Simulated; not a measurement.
# V_N (0) in a 72-atom cell of GaN (P6_3mc)

Aim: the structure, spin and electronic states of V_N in GaN (P6_3mc) with charge 0. The model is a cell of 72 host atoms with 1 N taken out.

Calculated with an electronic-structure code; plane-wave PAW DFT, r2SCAN and HSE06; relaxation and single points of a defect supercell.

Most raw output is cut from this account.

## (1) The starting structure

The cell holds 71 atoms: 36 Ga and 35 N. Its edges and angles: a = 9.550 Å, b = 9.550 Å, c = 10.368 Å, α = 90.0°, β = 90.0°, γ = 120.0°. It derives from GaN (space group P6_3mc). Nearest the centre at fractional (0.556, 0.444, 0.438): Ga57 at 1.95 Å, Ga26 at 1.95 Å, Ga34 at 1.95 Å, Ga33 at 1.95 Å, N59 at 3.18 Å, N28 at 3.18 Å, N35 at 3.18 Å, N32 at 3.18 Å.

Coordinates:

```xyz
71
Lattice="9.5498 0.0000 0.0000 -4.7749 8.2704 0.0000 0.0000 0.0000 10.3677" Properties=species:S:1:pos:R:3 pbc="T T T"
Ga    1.5916    0.9189    2.5873
Ga    0.0000    1.8378    5.1792
N     1.5916    0.9189    4.5405
N     0.0000    1.8378    1.9486
Ga    1.5916    0.9189    7.7711
Ga    0.0000    1.8378   10.3630
N     1.5916    0.9189    9.7243
N     0.0000    1.8378    7.1324
Ga    0.0000    3.6757    2.5873
Ga   -1.5917    4.5947    5.1792
N     0.0000    3.6757    4.5405
N    -1.5917    4.5947    1.9486
Ga    0.0000    3.6757    7.7711
Ga   -1.5917    4.5947   10.3630
N     0.0000    3.6757    9.7243
N    -1.5917    4.5947    7.1324
Ga   -1.5917    6.4325    2.5873
Ga   -3.1833    7.3515    5.1792
N    -1.5917    6.4325    4.5405
N    -3.1833    7.3515    1.9486
Ga   -1.5917    6.4325    7.7711
Ga   -3.1833    7.3515   10.3630
N    -1.5917    6.4325    9.7243
N    -3.1833    7.3515    7.1324
Ga    4.7750    0.9189    2.5873
Ga    3.1832    1.8378    5.1792
N     4.7750    0.9189    4.5405
N     3.1832    1.8378    1.9486
Ga    4.7750    0.9189    7.7711
Ga    3.1832    1.8378   10.3630
N     4.7750    0.9189    9.7243
N     3.1832    1.8378    7.1324
Ga    3.1833    3.6757    2.5873
Ga    1.5916    4.5947    5.1792
N     1.5916    4.5947    1.9486
Ga    3.1833    3.6757    7.7711
Ga    1.5916    4.5947   10.3630
N     3.1833    3.6757    9.7243
N     1.5916    4.5947    7.1324
Ga    1.5917    6.4325    2.5873
Ga    0.0000    7.3515    5.1792
N     1.5917    6.4325    4.5405
N     0.0000    7.3515    1.9486
Ga    1.5917    6.4325    7.7711
Ga    0.0000    7.3515   10.3630
N     1.5917    6.4325    9.7243
N     0.0000    7.3515    7.1324
Ga    7.9582    0.9189    2.5873
Ga    6.3666    1.8378    5.1792
N     7.9582    0.9189    4.5405
N     6.3666    1.8378    1.9486
Ga    7.9582    0.9189    7.7711
Ga    6.3666    1.8378   10.3630
N     7.9582    0.9189    9.7243
N     6.3666    1.8378    7.1324
Ga    6.3666    3.6757    2.5873
Ga    4.7749    4.5947    5.1792
N     6.3666    3.6757    4.5405
N     4.7749    4.5947    1.9486
Ga    6.3666    3.6757    7.7711
Ga    4.7749    4.5947   10.3630
N     6.3666    3.6757    9.7243
N     4.7749    4.5947    7.1324
Ga    4.7749    6.4325    2.5873
Ga    3.1833    7.3515    5.1792
N     4.7749    6.4325    4.5405
N     3.1833    7.3515    1.9486
Ga    4.7749    6.4325    7.7711
Ga    3.1833    7.3515   10.3630
N     4.7749    6.4325    9.7243
N     3.1833    7.3515    7.1324
```

The host's dielectric constants go in as inputs: (5.83, 5.83, 6.02) for the electrons alone, (10.10, 10.10, 11.19) with the ions, computed on the host (DFPT, PBEsol).

The cell's shortest repeat is 9.5 Å.

Spin is on, and the cell's moment is fixed at 1 μB.

## (2) Relaxation, r2SCAN

Random displacements of about 0.05 Å break the site symmetry at the start, so that the relaxation can reach a distorted minimum if there is one. Forces are taken at one point at (¼, ¼, ¼). The electron count is odd, so at least one spin is unpaired; this run locks the moment at 1 μB.

Contents of q0_M1.relax/input.yaml:

```yaml
crystal:
  lattice:
    - [3.18327261, 0.0, 0.0]
    - [-1.5916363, 2.75679494, 0.0]
    - [0.0, 0.0, 5.18383173]
  atoms:
    - { symbol: Ga, position: [0.666667, 0.333333, 0.499106] }
    - { symbol: Ga, position: [0.333333, 0.666667, 0.999106] }
    - { symbol: "N", position: [0.666667, 0.333333, 0.875894] }
    - { symbol: "N", position: [0.333333, 0.666667, 0.375894] }
  supercell: [3, 3, 2]
  defects: [{ vacancy: 34 }]
basis:
  ecutwfc: 500
  xc_grid: 2
hamiltonian:
  xc: r2scan
  pseudopotentials: { kind: paw, paw: { folder: soft_1 } }
kpoints:
  mp_grid: { grid: [1, 1, 1], shift: [0.25, 0.25, 0.25] }
magnetization:
  spin_polarized: true
  initial_magnetization: 1
  spin_locking: { lock_magnetization: hard }
scf:
  occupations: { method: fixed }
  max_iter: 80
output:
  forces: true
  charged_corrections:
    epsilon: [5.83, 5.83, 6.02]
    static_epsilon: [10.1, 10.1, 11.19]
    defect_position: [0.555556, 0.444444, 0.437947]
relax:
  f_tol: 0.02
  max_steps: 60
  random_displacement: { amplitude: 0.05, seed: 2138 }
checkpoint:
  write: "../q0_M1.relax.run"
  compress: false
  write_wavefunctions: true
  write_every: 100000
```

Command:

```sh
$ dft run input.yaml --threads 32 --pin off --max-ram 84787MiB --backend cuda --events-out ev --progress --plain --runs-dir out --max-vram 78GiB
```

It took 11 s on 1 × NVIDIA GB200 with 32 threads of Arm Neoverse V2, shared host; peak memory 2.4 GiB; 38 s of CPU time.

The steps of the relaxation:

| step | energy less that of the first step (eV) | largest force component (eV/Å) |
| --- | --- | --- |
| 1 | 0.0000 | 1.6903 |
| 2 | -1.2972 | 0.8293 |
| 3 | -1.6683 | 0.8126 |
| 4 | -1.7806 | 0.4916 |
| 5 | -1.8585 | 0.1485 |
| 6 | -1.8769 | 0.0721 |
| 7 | -1.8798 | 0.0355 |
| 8 | -1.8802 | 0.0085 |

The atoms that moved most (Å, from the sites as typed, ahead of the random displacement, the mean shift of all atoms taken out):

| atom | dx | dy | dz | length |
| --- | --- | --- | --- | --- |
| Ga26 | -0.019 | 0.057 | -0.129 | 0.143 |
| Ga33 | -0.022 | -0.118 | 0.068 | 0.137 |
| Ga57 | -0.110 | 0.065 | 0.039 | 0.134 |
| Ga34 | 0.124 | 0.040 | 0.014 | 0.131 |
| N28 | -0.001 | -0.078 | -0.043 | 0.089 |
| N32 | 0.002 | 0.034 | -0.080 | 0.087 |
| N59 | -0.044 | -0.039 | 0.050 | 0.077 |
| N58 | -0.061 | 0.035 | 0.022 | 0.074 |

The largest force component ends at 0.0085 eV/Å, within the tolerance of 0.02 eV/Å. The energy fell by 1.88 eV, counted from the randomly displaced start.

Neighbours of the ideal centre at the end:

| atom | distance (Å) |
| --- | --- |
| Ga26 | 1.857 |
| Ga34 | 1.875 |
| Ga33 | 1.884 |
| Ga57 | 1.901 |
| N59 | 3.095 |
| N32 | 3.100 |
| N58 | 3.118 |
| N35 | 3.127 |
| N11 | 3.130 |
| N27 | 3.181 |

## (3) Levels and charges at this geometry

Defect states can disperse in a cell of this size, so the energy is taken again at a 2×2×2 shifted mesh, on the relaxed structure. This run also reports how far each state near the gap is spread, and the spin density at the nuclei.

The sampling is now a 2×2×2 shifted mesh.

Contents of q0_M1.semi/input.yaml:

```yaml
crystal:
  checkpoint: "../q0_M1.relax.run"
  host: checkpoint
basis:
  ecutwfc: 500
  xc_grid: 2
hamiltonian:
  xc: r2scan
  pseudopotentials: { kind: paw, paw: { folder: soft_1 } }
kpoints:
  mp_grid: { grid: [2, 2, 2], shift: [0.5, 0.5, 0.5] }
magnetization:
  spin_polarized: true
  initial_magnetization: 1
  spin_locking: { lock_magnetization: hard }
scf:
  occupations: { method: fixed }
  max_iter: 80
output:
  forces: true
  charged_corrections:
    epsilon: [5.83, 5.83, 6.02]
    static_epsilon: [10.1, 10.1, 11.19]
    defect_position: [0.555556, 0.444444, 0.437947]
  eigenvalues: true
  eigenstates: { localisation: true }
  efg: {}
checkpoint:
  read: "../q0_M1.relax.run"
  write: "../q0_M1.semi.run"
  compress: false
  write_wavefunctions: false
  write_every: 100000
```

Run time: 8.4 s. Hardware: 1 × NVIDIA GB200 with 32 threads; peak memory 2.4 GiB.

Under r2SCAN at a 2×2×2 shifted mesh the largest force component on this structure is 0.14 eV/Å, so it isn't at rest in these settings.

From eigenstates.tsv, first k-point; energies on the run's zero. The participation number counts the atoms that a state is spread over, of 71; bands count from 0.

| spin | band | energy (eV) | occupation | participation | largest share on | share |
| --- | --- | --- | --- | --- | --- | --- |
| down | 315 | 8.707 | 1.00 | 41.7 | N38 | 0.05 |
| down | 316 | 8.728 | 1.00 | 44.1 | N31 | 0.04 |
| down | 317 | 8.794 | 1.00 | 41.3 | N16 | 0.04 |
| down | 318 | 8.964 | 1.00 | 44.8 | N54 | 0.04 |
| down | 319 | 9.015 | 1.00 | 45.6 | N54 | 0.03 |
| down | 320 | 9.161 | 1.00 | 22.1 | Ga26 | 0.09 |
| down | 321 | 12.229 | 0.00 | 12.7 | Ga57 | 0.18 |
| down | 322 | 12.738 | 0.00 | 12.7 | Ga34 | 0.20 |
| down | 323 | 12.805 | 0.00 | 13.9 | Ga26 | 0.15 |
| down | 324 | 13.521 | 0.00 | 65.6 | Ga57 | 0.04 |
| down | 325 | 14.185 | 0.00 | 60.3 | Ga14 | 0.03 |
| up | 316 | 8.712 | 1.00 | 45.2 | N31 | 0.04 |
| up | 317 | 8.783 | 1.00 | 41.5 | N43 | 0.04 |
| up | 318 | 8.931 | 1.00 | 45.3 | N66 | 0.05 |
| up | 319 | 8.986 | 1.00 | 48.7 | N28 | 0.03 |
| up | 320 | 9.053 | 1.00 | 42.8 | Ga26 | 0.05 |
| up | 321 | 11.392 | 1.00 | 11.8 | Ga57 | 0.17 |
| up | 322 | 12.576 | 0.00 | 13.6 | Ga34 | 0.17 |
| up | 323 | 12.696 | 0.00 | 13.8 | Ga26 | 0.16 |
| up | 324 | 13.455 | 0.00 | 67.5 | Ga57 | 0.02 |
| up | 325 | 14.164 | 0.00 | 60.8 | Ga14 | 0.03 |
| up | 326 | 14.256 | 0.00 | 61.3 | N38 | 0.03 |

Under r2SCAN at the first k-point of a 2×2×2 shifted mesh, the highest filled state is spin up, spread over 12 of 71 atoms, and the lowest empty one, 0.84 eV above it, is spin down, spread over 13 of 71 atoms.

The largest moments in the atoms' spheres: N28 0.06, N63 0.04, N66 0.04, Ga57 0.03, N42 0.03, Ga33 0.03 μB.

Isotropic hyperfine couplings from the contact spin densities (Fermi contact term with core polarisation, no dipolar part), the largest:

| atom | isotope | distance from the centre (Å) | contact spin density (e/Å³) | A (MHz) |
| --- | --- | --- | --- | --- |
| Ga57 | 69Ga | 1.90 | 6.05 | 965.1 |
| Ga33 | 69Ga | 1.88 | 5.83 | 929.1 |
| Ga26 | 69Ga | 1.86 | 4.15 | 661.3 |
| Ga34 | 69Ga | 1.87 | 3.89 | 620.3 |
| Ga18 | 69Ga | 4.90 | 0.693 | 110.5 |
| Ga30 | 69Ga | 4.93 | 0.511 | 81.5 |
| Ga41 | 69Ga | 4.90 | 0.498 | 79.5 |
| Ga13 | 69Ga | 4.54 | 0.243 | 38.7 |
| Ga60 | 69Ga | 4.55 | 0.220 | 35.0 |
| N28 | 14N | 3.25 | 0.711 | 34.0 |

## (4) Relaxing the atoms, HSE06

A change of functional changes the forces, most of all where a carrier localises, so the structure is relaxed again under HSE06.

The sampling is now one point at (¼, ¼, ¼).

Contents of q0_M1.hrelax/input.yaml:

```yaml
crystal:
  checkpoint: "../q0_M1.relax.run"
  host: checkpoint
basis:
  ecutwfc: 420
  xc_grid: 2
hamiltonian:
  xc: hse06
  pseudopotentials: { kind: paw, paw: { folder: soft_1 } }
kpoints:
  mp_grid: { grid: [1, 1, 1], shift: [0.25, 0.25, 0.25] }
magnetization:
  spin_polarized: true
  initial_magnetization: 1
  spin_locking: { lock_magnetization: hard }
scf:
  occupations: { method: fixed }
  max_iter: 80
output:
  forces: true
  charged_corrections:
    epsilon: [5.83, 5.83, 6.02]
    static_epsilon: [10.1, 10.1, 11.19]
    defect_position: [0.555556, 0.444444, 0.437947]
relax:
  f_tol: 0.03
  max_steps: 40
  escape_saddle: false
checkpoint:
  write: "../q0_M1.hrelax.run"
  compress: false
  write_wavefunctions: true
  write_every: 100000
```

Elapsed: 31 s, on 1 × NVIDIA GB200 with 32 threads; peak memory 2.7 GiB.

Relaxation path:

| step | energy less that of the first step (eV) | largest force component (eV/Å) |
| --- | --- | --- |
| 1 | 0.0000 | 0.1045 |
| 2 | -0.0014 | 0.0311 |
| 3 | -0.0017 | 0.0119 |

The largest force component ends at 0.0119 eV/Å, within the tolerance of 0.03 eV/Å. The energy fell by 0.00 eV.

Neighbours of the ideal centre at the end:

| atom | distance (Å) |
| --- | --- |
| Ga26 | 1.865 |
| Ga34 | 1.883 |
| Ga33 | 1.893 |
| Ga57 | 1.907 |
| N59 | 3.097 |
| N32 | 3.100 |
| N58 | 3.118 |
| N35 | 3.128 |
| N11 | 3.130 |
| N27 | 3.182 |

## (5) Single point on the relaxed structure

This run also reports how far each state near the gap is spread, and the spin density at the nuclei.

Contents of q0_M1.hyb/input.yaml:

```yaml
crystal:
  checkpoint: "../q0_M1.hrelax.run"
  host: checkpoint
basis:
  ecutwfc: 420
  xc_grid: 2
hamiltonian:
  xc: hse06
  pseudopotentials: { kind: paw, paw: { folder: soft_1 } }
kpoints:
  mp_grid: { grid: [1, 1, 1], shift: [0.25, 0.25, 0.25] }
magnetization:
  spin_polarized: true
  initial_magnetization: 1
  spin_locking: { lock_magnetization: hard }
scf:
  occupations: { method: fixed }
  max_iter: 80
output:
  forces: true
  charged_corrections:
    epsilon: [5.83, 5.83, 6.02]
    static_epsilon: [10.1, 10.1, 11.19]
    defect_position: [0.555556, 0.444444, 0.437947]
  eigenvalues: true
  eigenstates: { localisation: true }
  efg: {}
checkpoint:
  read: "../q0_M1.hrelax.run"
  write: "../q0_M1.hyb.run"
  compress: false
  write_wavefunctions: false
  write_every: 100000
```

Elapsed: 17 s, on 1 × NVIDIA GB200 with 32 threads; peak memory 2.9 GiB.

Under HSE06 at one point at (¼, ¼, ¼), the highest filled state is spin up, spread over 11 of 71 atoms, and the lowest empty one, 1.28 eV above it, is spin down, spread over 13 of 71 atoms.

The largest moments in the atoms' spheres: N28 0.05, Ga57 0.04, N63 0.04, N42 0.03, Ga26 0.03, N66 0.03 μB.

Contact couplings A = (2/3) μ0 ge μB gN μN ρs / (2S h), for each element's most abundant magnetic isotope:

| atom | isotope | distance from the centre (Å) | contact spin density (e/Å³) | A (MHz) |
| --- | --- | --- | --- | --- |
| Ga57 | 69Ga | 1.91 | 7.76 | 1237.3 |
| Ga26 | 69Ga | 1.86 | 5.91 | 942.3 |
| Ga33 | 69Ga | 1.89 | 3.48 | 555.4 |
| Ga34 | 69Ga | 1.88 | 2.25 | 358.5 |
| Ga18 | 69Ga | 4.90 | 1.48 | 235.6 |

From the caveats of place-levels on the HSE06 run of this state at one point at (¼, ¼, ¼), each cut to its opening words:

- charge 0 (1 μB): its displacements don't fall off away from the defect: farther atoms stand 0.017 Å off the host's places
- charge 0 (1 μB): flagged: gap may close across zone
- charge 0 (1 μB): flagged: stability check not made

## (6) Results

```json
{"charge": "0", "total moment": "1.00 μB, locked in the input", "energy gained in the first finished relaxation of this state as set up": "1.88 eV, from the randomly displaced start", "largest displacement from the ideal sites (HSE06)": "0.14 Å, counted against the far atoms", "atoms nearest to the centre (HSE06)": "Ga 1.86, Ga 1.88, Ga 1.89, Ga 1.91, N 3.10, N 3.10, N 3.12, N 3.13, N 3.13 Å", "highest filled state at the first k-point (r2SCAN, 2×2×2 shifted mesh)": "spin up, spread over 12 of 71 atoms", "lowest empty state at the first k-point (r2SCAN, 2×2×2 shifted mesh)": "0.84 eV above it, spin down, spread over 13 of 71 atoms", "largest moment in an atom's sphere (r2SCAN, 2×2×2 shifted mesh)": "0.06 μB on N28, 3.3 Å from the centre", "largest contact hyperfine coupling (r2SCAN, 2×2×2 shifted mesh)": "965 MHz (69Ga, Ga57)", "highest filled state at the first k-point (HSE06, one point at (¼, ¼, ¼))": "spin up, spread over 11 of 71 atoms", "lowest empty state at the first k-point (HSE06, one point at (¼, ¼, ¼))": "1.28 eV above it, spin down, spread over 13 of 71 atoms", "largest moment in an atom's sphere (HSE06, one point at (¼, ¼, ¼))": "0.05 μB on N28, 3.3 Å from the centre", "largest contact hyperfine coupling (HSE06, one point at (¼, ¼, ¼))": "1237 MHz (69Ga, Ga57)"}
```

At charge 0 the cell relaxes by 1.88 eV from its start (a figure that depends in part on that start) in its first finished relaxation; after the last one (HSE06) atoms stand up to 0.14 Å from the ideal sites; at the first k-point (r2SCAN, 2×2×2 shifted mesh) the highest filled state is spread over 12 of 71 atoms and the lowest empty one lies 0.84 eV above it. place-levels (HSE06) holds charge 0 at 1 μB, and puts (+1/0) at 2.96 eV and (0/−1) at 3.13 eV above the valence top, with a gap of 3.20 eV. The energy fell by 1.880 eV from the randomly displaced start; against the sites as typed, Ga26 ends farthest off, by 0.14 Å, once the mean shift is taken out. Under r2SCAN at a 2×2×2 shifted mesh the largest force component on this structure is 0.14 eV/Å, so it isn't at rest in these settings. Under HSE06, from the first step to the last the energy fell by 0.002 eV, and the largest move was 0.009 Å (Ga33). Limits (HSE06 results): one k-point off the zone centre stands for the whole zone.

[Logs are printed without paths, hosts, clocks, repeated set-up lines and the standing remarks that a program may print on its own settings, such as how far it seeks lower states.]

[Hosts, paths, dates, database ids (printed as entryN), source tags and the programs' standing remarks are cut or masked in the printed files.]

[A defect's name tells the site on which it was built; relaxed atoms can leave that site.]

[For some hosts the program warned that the k-mesh of the response run may be too coarse for force constants and the static dielectric constant; such warnings are not shown here.]
